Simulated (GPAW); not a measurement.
## Cost against accuracy in the optics of CdSe

Settings are changed, step by step, from a base run on CdSe.

Program: GPAW 26.7.0. Level of theory: DFT, LDA, plane-wave PAW (GPAW data sets), scalar-relativistic, RPA, optical limit. Results are calculated unless marked as measured.

Report form: the programs' logs are mostly left out.

### 1. Starting point

The structure is cubic, space group F-43m (No. 216). Conventional cell: a = 6.141 Å, b = 6.141 Å, c = 6.141 Å, α = 90.00°, β = 90.00°, γ = 90.00°. Nearest to Cd lie 4 Se at 2.66 Å. Se has 4 Cd at 2.66 Å nearest. Farther neighbours and most contacts between anions are not listed.

### 2. Ground state

First the ground state: is it a metal or has it a gap?

This step: DFT, LDA, plane-wave PAW (GPAW data sets), scalar-relativistic, ground state (GPAW 26.7.0).

Input file gs.py:

```python
from ase import Atoms
from ase.dft.bandgap import bandgap
from gpaw import GPAW, PW, FermiDirac

atoms = Atoms(['Cd', 'Se'],
              cell=[[0.000000000000, 3.070271198600, 3.070271198600],
                    [3.070271198600, 0.000000000000, 3.070271198600],
                    [3.070271198600, 3.070271198600, 0.000000000000]],
              scaled_positions=[[0.000000000000, 0.000000000000, 0.000000000000],
                                [0.250000000000, 0.250000000000, 0.250000000000]],
              pbc=[True, True, True])
atoms.calc = GPAW(mode=PW(500), xc='LDA', kpts={'size': (6, 6, 6), 'gamma': True},
                  occupations=FermiDirac(0.05), maxiter=150, txt='gs.txt')
print('energy (eV)', atoms.get_potential_energy())
print('Fermi level (eV)', atoms.calc.get_fermi_level())
print('valence electrons', atoms.calc.get_number_of_electrons())
print('gap (eV)', bandgap(atoms.calc, output=None)[0])
print('direct gap (eV)', bandgap(atoms.calc, direct=True, output=None)[0])
atoms.calc.write('gs.gpw')
```

Run with:

```sh
> OMP_NUM_THREADS=1 python gs.py
```

It took 5.5 s on 1 thread of Arm Neoverse V2, shared host; peak memory 0.14 GiB.

This step gave:

| Quantity | Value |
| --- | --- |
| energy | -6.918 eV |
| Fermi energy | 3.189 eV |
| gap on the k-mesh | 0.2669 eV |
| direct gap on the mesh | 0.2669 eV |
| electrons | 18 |

There is a gap, 0.27 eV on this mesh (points off the mesh can give less), so no carriers' term is needed.

### 3. Bands for the response

At the fixed density, many empty bands are solved on the mesh of the response, since the spectrum sums over them.

This step: DFT, LDA, plane-wave PAW (GPAW data sets), scalar-relativistic, bands at fixed density (GPAW 26.7.0).

Input file nscf.py:

```python
from ase.dft.bandgap import bandgap
from gpaw import GPAW, FermiDirac

calc = GPAW('gs.gpw').fixed_density(kpts={'size': (16, 16, 16), 'gamma': True}, nbands=44, convergence={'bands': 38},
                                    occupations=FermiDirac(0.001), txt='nscf.txt')
print('gap (eV)', bandgap(calc, output=None)[0])
print('direct gap (eV)', bandgap(calc, direct=True, output=None)[0])
print('top band over the Fermi level (eV)', min(calc.get_eigenvalues(kpt=k)[37] for k in range(len(calc.get_ibz_k_points()))) - calc.get_fermi_level())
calc.write('full.gpw', mode='all')
```

Run with:

```sh
> OMP_NUM_THREADS=1 python nscf.py
```

Elapsed: 3.6 min, on 1 thread; peak memory 0.34 GiB.

### 4. Dielectric function, RPA

Transitions between filled and empty bands, summed over the zone, give the optical response, so mesh, band count and broadening shape it.

The induced potential is part of this response.

This step: DFT, LDA, plane-wave PAW (GPAW data sets), scalar-relativistic, RPA, optical limit (GPAW 26.7.0).

Input file df.py:

```python
from gpaw.response.df import DielectricFunction

df = DielectricFunction('full.gpw', frequencies={'type': 'nonlinear', 'domega0': 0.03, 'omega2': 8},
                        ecut=30,
                        eta=0.2,
                        nbands=38,
                        txt='df.txt')
for direction in ['x']:
    df.get_dielectric_function(xc='RPA', direction=direction, filename=f'df_{direction}.csv')
```

Run with:

```sh
> OMP_NUM_THREADS=1 python df.py
```

Wall time 22 s (1 thread); peak memory 0.25 GiB.

Numbers from this step:

```
electronic dielectric constant ε∞, mean over x, y and z (by symmetry where fewer were run) : 11.90
```

The Im ε, E ∥ x has structure finer than the step of the table below, so its rows give means over 1 eV, whole bins alone (the curve runs from 0 to 19.9 eV). Peaks (eV: height): 0.3: 3.61, 3.1: 6.35, 5.1: 7.03, 6.7: 4.99.

Sum at mesh points, not converged in k; values under the direct gap are tails of Lorentzian lines. Im ε, E ∥ x against photon energy; means over each step:

```csv
photon energy (eV),"Im ε, E ∥ x"
1,2.26
2,3.18
3,5.63
4,5.00
5,6.32
6,4.71
7,4.83
8,3.45
9,1.83
10,1.40
11,1.22
12,0.872
13,0.736
14,0.788
15,0.592
16,0.507
17,0.511
18,0.411
19,0.412
```

### 5. Tetrahedron sum

Another way to do the sum over the zone.

df.py: that of step 4 with these lines changed.

```diff
@@ -6,2 +6,3 @@
                         nbands=38,
+                        integrationmode='tetrahedron integration',
                         txt='df.txt')
```

Run with:

```sh
> OMP_NUM_THREADS=1 python df.py
```

The job ended after 26 s (1 thread; peak memory 0.26 GiB).

Numbers from this step:

```
electronic dielectric constant ε∞, mean over x, y and z (by symmetry where fewer were run) : 11.54
```

The tetrahedron sum gives smoother curves; where it departs from the point sum, at least one of the two isn't converged on this mesh.

The Im ε has structure finer than the step of the table below, so its rows give means over 0.5 eV, whole bins alone (the curve runs from 0 to 19.9 eV). Peaks (eV: height): base run 0.27: 3.61, 3.06: 6.35, 5.12: 7.03, 6.66: 4.99; tetrahedron sum 0.85: 5.52, 3.14: 6.32, 5.08: 6.94.

The runs together. Table of Im ε by photon energy; means over each step:

```csv
photon energy (eV),base run,tetrahedron sum
0.5,2.44,3.23
1.0,2.31,5.08
1.5,2.63,3.81
2.0,3.12,3.42
2.5,4.25,4.19
3.0,6.02,5.96
3.5,5.52,5.88
4.0,4.98,5.16
4.5,5.12,5.26
5.0,6.77,6.65
5.5,5.86,5.99
6.0,4.52,4.58
6.5,4.63,4.62
7.0,4.85,4.82
7.5,4.51,4.56
8.0,3.42,3.43
8.5,2.43,2.45
9.0,1.80,1.82
9.5,1.52,1.54
10.0,1.38,1.39
10.5,1.33,1.34
11.0,1.22,1.22
11.5,1.04,1.05
12.0,0.858,0.867
12.5,0.773,0.776
13.0,0.737,0.737
13.5,0.736,0.733
14.0,0.818,0.822
14.5,0.710,0.710
15.0,0.589,0.587
15.5,0.523,0.539
16.0,0.504,0.515
16.5,0.502,0.498
17.0,0.523,0.524
17.5,0.471,0.465
18.0,0.401,0.408
18.5,0.389,0.387
19.0,0.415,0.413
19.5,0.440,0.443
```

ε∞ goes from 11.9 to 11.5, at about the same cost with the bands' step included (this step alone took 26 s, against 22 s).

### 6. Local-field cutoff, 20 eV

Local fields come from the short-wavelength part of the response; the cutoff sets how many plane waves describe it.

Input file df.py:

```python
from gpaw.response.df import DielectricFunction

df = DielectricFunction('full.gpw', frequencies={'type': 'nonlinear', 'domega0': 0.03, 'omega2': 8},
                        ecut=20,
                        eta=0.2,
                        nbands=38,
                        txt='df.txt')
for direction in ['x']:
    df.get_dielectric_function(xc='RPA', direction=direction, filename=f'df_{direction}.csv')
```

Run with:

```sh
> OMP_NUM_THREADS=1 python df.py
```

It took 22 s on 1 thread; peak memory 0.25 GiB.

Read-outs, printed or worked out from the files:

```
electronic dielectric constant ε∞, mean over x, y and z (by symmetry where fewer were run) : 11.90
```

The local-field cutoff is low, so local fields may not be converged.

The Im ε has structure finer than the step of the table below, so its rows give means over 1 eV, whole bins alone (the curve runs from 0 to 19.9 eV). Peaks (eV: height): base run 0.3: 3.61, 3.1: 6.35, 5.1: 7.03, 6.7: 4.99; local-field cutoff, 20 eV 0.3: 3.61, 3.1: 6.35, 5.1: 7.03, 6.7: 4.99.

The runs together. Im ε against photon energy; means over each step:

```csv
photon energy (eV),base run,"local-field cutoff, 20 eV"
1,2.26,2.26
2,3.18,3.18
3,5.63,5.63
4,5.00,5.00
5,6.32,6.32
6,4.71,4.71
7,4.83,4.83
8,3.45,3.45
9,1.83,1.83
10,1.40,1.40
11,1.22,1.22
12,0.872,0.872
13,0.736,0.736
14,0.788,0.788
15,0.592,0.592
16,0.507,0.507
17,0.511,0.511
18,0.411,0.411
19,0.412,0.412
```

ε∞ stays at 11.9, at about the same cost with the bands' step included (this step alone took 22 s, against 22 s).

### 7. Cost and result

Times include the step that made the bands; memory is that of the last step alone.

Times are for 1 thread of Arm Neoverse V2, shared host. The runs compared:

```csv
no.,run,"electronic dielectric constant ε∞, mean over x, y and z (by symmetry where fewer were run)",time,memory (GiB)
1,"dielectric function, RPA",11.90,4 min,0.25
2,tetrahedron sum,11.54,4 min,0.26
3,"local-field cutoff, 20 eV",11.90,3.9 min,0.25
```

### 8. Outcome

* electronic dielectric constant ε∞, mean over x, y and z (by symmetry where fewer were run) (RPA): 11.9

In words: ε∞ moves most in “tetrahedron sum” (-3 %). It changes by under 1 % in “local-field cutoff, 20 eV”. On the mesh the gap is 0.27 eV and the least direct gap 0.27 eV. Across the runs of step 7 the electronic dielectric constant ε∞, mean over x, y and z (by symmetry where fewer were run) runs from 11.5 (tetrahedron sum) to 11.9 (dielectric function, RPA). Excitons and phonon-assisted transitions are missing; LDA gaps are as a rule too small, which pulls the onset down and ε∞ up. The gap is small and seen on the mesh alone; bands may touch between the points, and no carriers' term was added. In this version of GPAW the matrix elements of the optical limit are incomplete, which can lower ε − 1 by up to a tenth where first-row anions or d states rule, and shift it by more in d metals. In the base run the sum runs over mesh points 0.11 Å⁻¹ apart with no interpolation, so peaks are partly noise of the mesh; over so small a direct gap single mesh points weigh heavily, so ε∞, n and their changes from run to run can be far off.

[Machine, clock and banner lines and Python warnings are left out of the logs.]

[Logs are printed without paths, hosts, clocks, repeated set-up lines and the standing remarks that a program may print on its own settings, such as how far it seeks lower states.]

[Hosts, paths, dates, database ids (printed as entryN), source tags and the programs' standing remarks are cut or masked in the printed files.]
